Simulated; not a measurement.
A series of runs on BaSrYNbO6 (F-43m).

```xyz
10
Lattice="0.0000 4.2525 4.2525 4.2525 0.0000 4.2525 4.2525 4.2525 0.0000" Properties=species:S:1:pos:R:3 pbc="T T T"
Ba    2.1262    2.1262    2.1262
Sr    6.3787    6.3787    6.3787
Y     4.2525    4.2525    4.2525
Nb    0.0000    0.0000    0.0000
O     2.0165    4.2525    4.2525
O     6.4884    4.2525    4.2525
O     4.2525    4.2525    6.4884
O     4.2525    4.2525    2.0165
O     4.2525    2.0165    4.2525
O     4.2525    6.4884    4.2525
```

The cell and positions are those that the Materials Project relaxed with its own functionals (PBE, PBE+U or r2SCAN), kept fixed. Spin-orbit coupling is left out unless a run names it.

Gaps on one mesh (2×2×2 mesh, 641 empty bands, screening to 150 eV, PAW set soft_1 files) as the start is changed. Program: an electronic-structure code.

| run | U (eV) | start gap (eV) | G0W0 gap (eV) |
| --- | --- | --- | --- |
| PBE | 0 | 2.919 | 4.333 |
| PBE+U(Nb-d,5) | 5 | 3.209 | 4.170 |
| PBE+U(Nb-d,6) | 6 | 3.286 | 4.134 |

Fit the last column against U by a straight line and predict the withheld run, PBE+U(Nb-d,1) (U = 1). How good is the prediction?

Least squares: the means are x = 3.667 and y = 4.212 eV; Σ(x − x̄)(y − ȳ) = -0.6801 and Σ(x − x̄)² = 20.67, so the slope is -0.03291.

G0W0: 4.333 −0.0329 x eV, with an r.m.s. residual of 0.001 eV. It predicts 4.300 eV; the run gave 4.303 eV, a miss of +0.003 eV, 2 % of the range of the series. The prediction is good.

The slopes are 0.060 (start) and -0.033 (G0W0) eV per unit.

Limits: not at the basis limit; no spin-orbit coupling; coarse k mesh.

Measured cost of this study's runs, whether or not they are used above (G0W0, BaSrYNbO6, 10 atoms, k-mesh 2×2×2, cutoff 420 eV, 641 empty bands, screening cutoff 150 eV, contour deformation), all on 1 × NVIDIA H100 80GB HBM3 (shared by up to 6 runs) with 2 threads of AMD EPYC 7R13 (Zen 3), shared host:

| level | runs | wall time |
| --- | --- | --- |
| PBE | 1 | 15 s |
| PBE+U | 3 | 13 to 15 s each |

[Paths, hosts, dates, memory and timing lines, banners, echoed tables and standing remarks are left out of the program output.]

[Logs are printed without paths, hosts, clocks, repeated set-up lines and the standing remarks that a program may print on its own settings, such as how far it seeks lower states.]

[Runs of the session that timed out or met a known fault of the program may be left out.]

[Cells called generated may have been cut or substituted from an entry of the Crystallography Open Database or the Materials Project.]

[Hosts, paths, dates, database ids (printed as entryN), source tags and the programs' standing remarks are cut or masked in the printed files.]
